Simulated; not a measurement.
# MnO2 (model structure): convergence and level of theory in optics

How far do the settings move the optical read-outs of MnO2 (model structure)? The cell was made here by substitution or stacking, whether or not such a phase is known.

Calculated with an electronic-structure code; DFT, PBE+U, plane-wave PAW, default files, scalar-relativistic, independent-particle optical response without local fields.

This is a report of a sequence of runs, with most program output left out.

### 1. The starting structure

The cell holds 3 atoms: 1 Mn and 2 O. Its edges and angles: a = 2.686 Å, b = 2.686 Å, c = 27.977 Å, α = 90.0°, β = 90.0°, γ = 60.0°. All S replaced by O in a single layer of MnS2. Vacuum lies along c. The height across the vacuum is the one that the program set for its solve, not the one typed.

### 2. Relaxation

The structure was built or cut out here, so it is relaxed before any spectrum is computed.

This step: DFT, PBE+U, plane-wave PAW, default files, scalar-relativistic, relaxation.

input.yaml reads:

```yaml
crystal:
  lattice:
    - [2.68587308, 0.0, 0.0]
    - [1.34293654, 2.32603431, 0.0]
    - [0.0, 0.0, 18.61412791]
  atoms:
    - { symbol: Mn, position: [0.33333333, 0.33333333, 0.5], spin: 4.0 }
    - { symbol: O, position: [0.0, 0.0, 0.55609466] }
    - { symbol: O, position: [0.66666667, 0.66666667, 0.44390534] }
  periodic: [true, true, false]
magnetization:
  spin_polarized: true
kpoints:
  mp_grid: { grid: [11, 11, 1] }
scf:
  occupations: { method: fermi_dirac, width: 0.05 }
hamiltonian:
  xc: pbe
  pseudopotentials: { kind: paw }
  hubbard: [{ species: Mn, l: d, u_eff: 3.9 }]
output:
  forces: true
  stress: true
relax:
  f_tol: 0.02
  max_steps: 50
  cell: {}
```

Launch:

```
$ dft run input.yaml --threads 4 --pin off --max-ram 8192MiB --backend cpu --events-out ev --progress --plain --runs-dir out
```

Run time: 14 s. Hardware: 4 threads of Intel Xeon 6975P-C (Granite Rapids), shared host; peak memory 0.65 GiB; 48 s of CPU time.

With the open boundary the program solves in a cell lengthened to 28.0 Å along the normal; volumes below are of that cell.

Relaxation path:

```
step  energy less that of the first step (eV)  largest force component (eV/Å)  volume (Å³)
   1                                   0.0000                          0.1392       174.78
   2                                  -0.4241                          0.2910       191.23
   3                                  -0.4971                          0.0795       200.93
   4                                  -0.4978                          0.0092       202.47
   5                                  -0.4977                          0.0002       202.57
  6*                                  -0.5611                          0.0051       202.57
   7                                  -0.5651                          0.0025       205.70
   8                                  -0.5647                          0.0017       206.46
  9*                                  -0.5680                          0.0019       206.46
  9*                                  -0.5680                          0.0019       206.46
```

Relaxation steps marked * repeat the geometry before them on a plane-wave basis chosen anew for their cell, so energy and pressure can jump there.

The run keeps the 12 symmetry operations that it works with, so distortions that break them were not tested.

```
cell as run  before  after  change
      a (Å)   2.686  2.919  +8.7 %
      b (Å)   2.686  2.919  +8.7 %
```

The atoms that moved most (Å, along periodic axes as changes of fractional coordinates times the final cell, across vacuum about the mean position):

```
atom     dx     dy      dz  length
  O3  0.000  0.000   0.092   0.092
  O2  0.000  0.000  -0.092   0.092
```

The relaxed structure:

```xyz
3
Lattice="2.9191 0.0000 0.0000 1.4596 2.5280 0.0000 0.0000 0.0000 27.9766" Properties=species:S:1:pos:R:3
Mn    1.4596    0.8427    9.3071
O     0.0000    0.0000   10.2593
O     2.9191    1.6854    8.3549
```

The relaxation ends with a largest force component of 0.0019 eV/Å.

### 3. Spectrum

With the density converged, the vertical transitions are summed over the zone.

This step: DFT, PBE+U, plane-wave PAW, default files, scalar-relativistic, independent-particle optical response without local fields.

input.yaml reads:

```yaml
crystal:
  lattice:
    - [2.919130445, 0.0, 0.0]
    - [1.4595652225, 2.5280411223, 0.0]
    - [0.0, 0.0, 16.9]
  atoms:
    - { symbol: Mn, position: [0.3333333333, 0.3333333333, 0.5], spin: 4.0 }
    - { symbol: O, position: [0.0, 0.0, 0.5563435715] }
    - { symbol: O, position: [0.6666666667, 0.6666666667, 0.4436564285] }
magnetization:
  spin_polarized: true
kpoints:
  mp_grid: { grid: [10, 10, 1] }
scf:
  occupations: { method: gaussian, width: 0.02 }
hamiltonian:
  xc: pbe
  pseudopotentials: { kind: paw }
  hubbard: [{ species: Mn, l: d, u_eff: 3.9 }]
output:
  optics:
    e_range: [0, 20]
    de: 0.05
    sigma: 0.1
    nscf_kmesh: { grid: [18, 18, 1] }
    bands: { spectra_wanted_up_to: 20 }
```

The job ended after 12 s (4 threads; peak memory 1 GiB).

This step gave:

| Property | Result |
| --- | --- |
| magnetization | 3 μB |
| absolute magnetization | 3.626 μB |
| site moments | 2.862, -0.1394, -0.1394 μB |
| static polarisability along x | 3.213 Å |
| onset (0.5 % absorbance, or the direct gap if higher) | 2.072 eV |
| strongest absorbance peak | 4.852 eV |
| peak absorbance | 11.80 % |
| least direct gap on the mesh | 2.072 eV |
| bands summed | 48 |
| spectra valid up to | 27.10 eV |
| program's estimate of the k-sum error in Im epsilon | 0.08 % |
| electrons in the f-sum | 12.33 |

The absorbance of the free sheet, E ∥ x or y has structure finer than the step of the table below, so its rows give means over 0.5 eV, whole bins alone (the curve runs from 0 to 20 eV). Peaks (eV: height): 2.75: 10.8, 3.50: 10.7, 4.85: 11.8, 5.25: 9.88, 5.90: 10.2, 6.95: 7.59, 16.50: 11.3.

Table of absorbance of the free sheet, E ∥ x or y by photon energy; means over each step:

```
photon energy (eV)  absorbance of the free sheet, E ∥ x or y (%)
               1.5                                             0
               2.0                                          2.58
               2.5                                          6.01
               3.0                                          8.39
               3.5                                          9.06
               4.0                                          6.12
               4.5                                          5.98
               5.0                                          9.66
               5.5                                          8.22
               6.0                                          9.25
               6.5                                          5.93
               7.0                                          6.75
               7.5                                          4.31
               8.0                                          4.15
               8.5                                          4.23
               9.0                                          1.63
               9.5                                         0.953
              10.0                                         0.767
              10.5                                          1.25
              11.0                                          1.61
              11.5                                          1.52
              12.0                                          1.52
              12.5                                          1.66
              13.0                                          2.15
              13.5                                          2.29
              14.0                                          2.64
              14.5                                          3.18
              15.0                                          3.92
              15.5                                          5.10
              16.0                                          6.16
              16.5                                          9.31
              17.0                                          7.51
              17.5                                          7.31
              18.0                                          7.25
              18.5                                          7.46
              19.0                                          6.48
              19.5                                          6.31
```

### 4. Biaxial strain, x +2.0 %, y +2.0 %

Deforming the cell changes overlaps and with them gaps and oscillator strengths.

Edit input.yaml of step 3 so:

```diff
@@ -2,4 +2,4 @@
   lattice:
-    - [2.919130445, 0.0, 0.0]
-    - [1.4595652225, 2.5280411223, 0.0]
+    - [2.9775130539, 0.0, 0.0]
+    - [1.4887565269, 2.5786019448, 0.0]
     - [0.0, 0.0, 16.9]
```

It took 13 s on 4 threads; peak memory 1.1 GiB; 49 s of CPU time.

This step gave:

| Quantity | Value |
| --- | --- |
| absolute magnetization | 3.845 μB |
| site moments | 2.973, -0.1906, -0.1906 μB |
| static polarisability along x | 3.598 Å |
| onset (0.5 % absorbance, or the direct gap if higher) | 1.737 eV |
| strongest absorbance peak | 3.225 eV |
| peak absorbance | 11.75 % |
| least direct gap on the mesh | 1.737 eV |
| bands summed | 50 |
| spectra valid up to | 27.93 eV |

The atoms keep their fractional positions in the strained cell; they aren't relaxed.

The absorbance of the free sheet has structure finer than the step of the table below, so its rows give means over 0.5 eV, whole bins alone (the curve runs from 0 to 20 eV). Peaks (eV: height): base run 2.75: 10.8, 3.50: 10.7, 4.85: 11.8, 5.25: 9.88, 5.90: 10.2, 6.95: 7.59, 16.50: 11.3; biaxial strain, x +2.0 %, y +2.0 % 2.50: 10.8, 3.25: 11.6, 4.80: 10.8, 5.20: 9.44, 6.85: 7.32, 7.50: 6.20, 16.00: 10.1.

The runs together. Absorbance of the free sheet against photon energy; means over each step:

```
photon energy (eV)  base run (%)  biaxial strain, x +2.0 %, y +2.0 % (%)
               1.0             0                                       0
               1.5             0                                   0.717
               2.0          2.58                                    3.90
               2.5          6.01                                    8.73
               3.0          8.39                                    8.66
               3.5          9.06                                    6.52
               4.0          6.12                                    4.40
               4.5          5.98                                    5.23
               5.0          9.66                                    9.08
               5.5          8.22                                    8.38
               6.0          9.25                                    7.92
               6.5          5.93                                    5.60
               7.0          6.75                                    5.37
               7.5          4.31                                    5.01
               8.0          4.15                                    4.20
               8.5          4.23                                    2.54
               9.0          1.63                                    1.14
               9.5         0.953                                   0.957
              10.0         0.767                                   0.996
              10.5          1.25                                    1.39
              11.0          1.61                                    1.64
              11.5          1.52                                    1.56
              12.0          1.52                                    1.62
              12.5          1.66                                    1.79
              13.0          2.15                                    2.27
              13.5          2.29                                    2.58
              14.0          2.64                                    3.16
              14.5          3.18                                    3.96
              15.0          3.92                                    4.77
              15.5          5.10                                    5.99
              16.0          6.16                                    8.61
              16.5          9.31                                    6.60
              17.0          7.51                                    6.93
              17.5          7.31                                    6.66
              18.0          7.25                                    7.03
              18.5          7.46                                    6.51
              19.0          6.48                                    5.97
              19.5          6.31                                    5.97
```

The static polarisability goes from 3.21 to 3.60 Å, the least direct gap goes from 2.07 to 1.74 eV, the onset goes from 2.07 to 1.74 eV and the strongest peak, at 4.85 eV before, now lies at 3.23 eV (another peak of like height takes the lead), at about the same cost.

### 5. Functional r2SCAN

Against step 3, at the same geometry, the functional and the cutoff change.

One rung up from the GGA: a meta-GGA.

This step: DFT, r2SCAN+U, plane-wave PAW, default files, scalar-relativistic, independent-particle optical response without local fields.

Edit input.yaml of step 4 so:

```diff
@@ -2,4 +2,4 @@
   lattice:
-    - [2.9775130539, 0.0, 0.0]
-    - [1.4887565269, 2.5786019448, 0.0]
+    - [2.919130445, 0.0, 0.0]
+    - [1.4595652225, 2.5280411223, 0.0]
     - [0.0, 0.0, 16.9]
@@ -16,3 +16,3 @@
 hamiltonian:
-  xc: pbe
+  xc: r2scan
   pseudopotentials: { kind: paw }
```

Total energies of two functionals don't compare. The cutoff isn't typed and follows the default for these files.

It took 26 s on 4 threads; peak memory 1.4 GiB; 97 s of CPU time.

Numbers from this step:

```
absolute magnetization                                : 3.902 μB
site moments                                          : 3.005, -0.2036, -0.2036 μB
static polarisability along x                         : 2.965 Å
onset (0.5 % absorbance, or the direct gap if higher) : 2.085 eV
strongest absorbance peak                             : 3.604 eV
peak absorbance                                       : 12.29 %
least direct gap on the mesh                          : 2.085 eV
bands summed                                          : 47
spectra valid up to                                   : 27.88 eV
program's estimate of the k-sum error in Im epsilon   : 0.09 %
electrons in the f-sum                                : 12.63
```

The absorbance of the free sheet has structure finer than the step of the table below, so its rows give means over 0.5 eV, whole bins alone (the curve runs from 0 to 20 eV). Peaks (eV: height): base run 2.75: 10.8, 3.50: 10.7, 4.85: 11.8, 5.25: 9.88, 5.90: 10.2, 6.95: 7.59, 16.50: 11.3; functional r2SCAN 2.20: 6.37, 2.85: 11.1, 3.60: 12.3, 5.75: 10.7, 6.95: 8.79, 7.95: 6.94, 17.55: 11.1.

The runs together. The absorbance of the free sheet by photon energy; means over each step:

```
photon energy (eV)  base run (%)  functional r2SCAN (%)
               1.5             0                      0
               2.0          2.58                   2.55
               2.5          6.01                   4.11
               3.0          8.39                   9.40
               3.5          9.06                   9.35
               4.0          6.12                   6.12
               4.5          5.98                   3.21
               5.0          9.66                   3.13
               5.5          8.22                   5.90
               6.0          9.25                   10.2
               6.5          5.93                   7.56
               7.0          6.75                   8.08
               7.5          4.31                   5.25
               8.0          4.15                   5.73
               8.5          4.23                   4.45
               9.0          1.63                   4.14
               9.5         0.953                   3.79
              10.0         0.767                   1.24
              10.5          1.25                  0.837
              11.0          1.61                   1.13
              11.5          1.52                   1.31
              12.0          1.52                   1.54
              12.5          1.66                   1.46
              13.0          2.15                   1.52
              13.5          2.29                   1.77
              14.0          2.64                   2.09
              14.5          3.18                   2.50
              15.0          3.92                   2.71
              15.5          5.10                   3.34
              16.0          6.16                   4.25
              16.5          9.31                   5.59
              17.0          7.51                   6.01
              17.5          7.31                   9.14
              18.0          7.25                   7.65
              18.5          7.46                   7.25
              19.0          6.48                   7.23
              19.5          6.31                   7.47
```

The static polarisability goes from 3.21 to 2.96 Å, the least direct gap goes from 2.07 to 2.09 eV, the onset goes from 2.07 to 2.09 eV and the strongest peak goes from 4.85 to 3.60 eV, at 2.1 times the base run's time.

### 6. The ladder

Times are for 4 threads of Intel Xeon 6975P-C (Granite Rapids), shared host. Results by setting:

```
no.                                 run  static polarisability along x (Å)  strongest absorbance peak (eV)  onset (0.5 % absorbance, or the direct gap if higher) (eV)  time  memory (GiB)
  1                            spectrum                              3.213                           4.852                                                       2.072  12 s           1.0
  2  biaxial strain, x +2.0 %, y +2.0 %                              3.598                           3.225                                                       1.737  13 s           1.1
  3                   functional r2SCAN                              2.965                           3.604                                                       2.085  26 s           1.4
```

### 7. What came out

| Property | Result |
| --- | --- |
| static polarisability along x | 3.21 Å |
| onset (0.5 % absorbance, or the direct gap if higher) | 2.07 eV |
| strongest absorbance peak | 4.85 eV |
| peak absorbance | 11.8 % |

**Reading.** The static polarisability moves most in “biaxial strain, x +2.0 %, y +2.0 %” (+12 %) and “functional r2SCAN” (-8 %). Lines 0.1 eV wide carry a tail of absorption under the direct gap, past the threshold already at 1.94 eV. Across the runs of step 6 the static polarisability along x runs from 2.96 Å (functional r2SCAN) to 3.60 Å (biaxial strain, x +2.0 %, y +2.0 %), while the wall time spans a factor of 2.1. Excitons and phonon-assisted transitions are missing, and so are local fields. In the base run ε includes the program's bounded estimate of what the bands above those summed add. The magnetic state comes from one start and need not be the lowest. In the base run the cell is 16.9 Å high, and the in-plane polarisability is (ε − 1) times that height over 4π; a run in another cell uses its own height.

[Logs are printed without paths, hosts, clocks, repeated set-up lines and the standing remarks that a program may print on its own settings, such as how far it seeks lower states.]

[Hosts, paths, dates, database ids (printed as entryN), source tags and the programs' standing remarks are cut or masked in the printed files.]
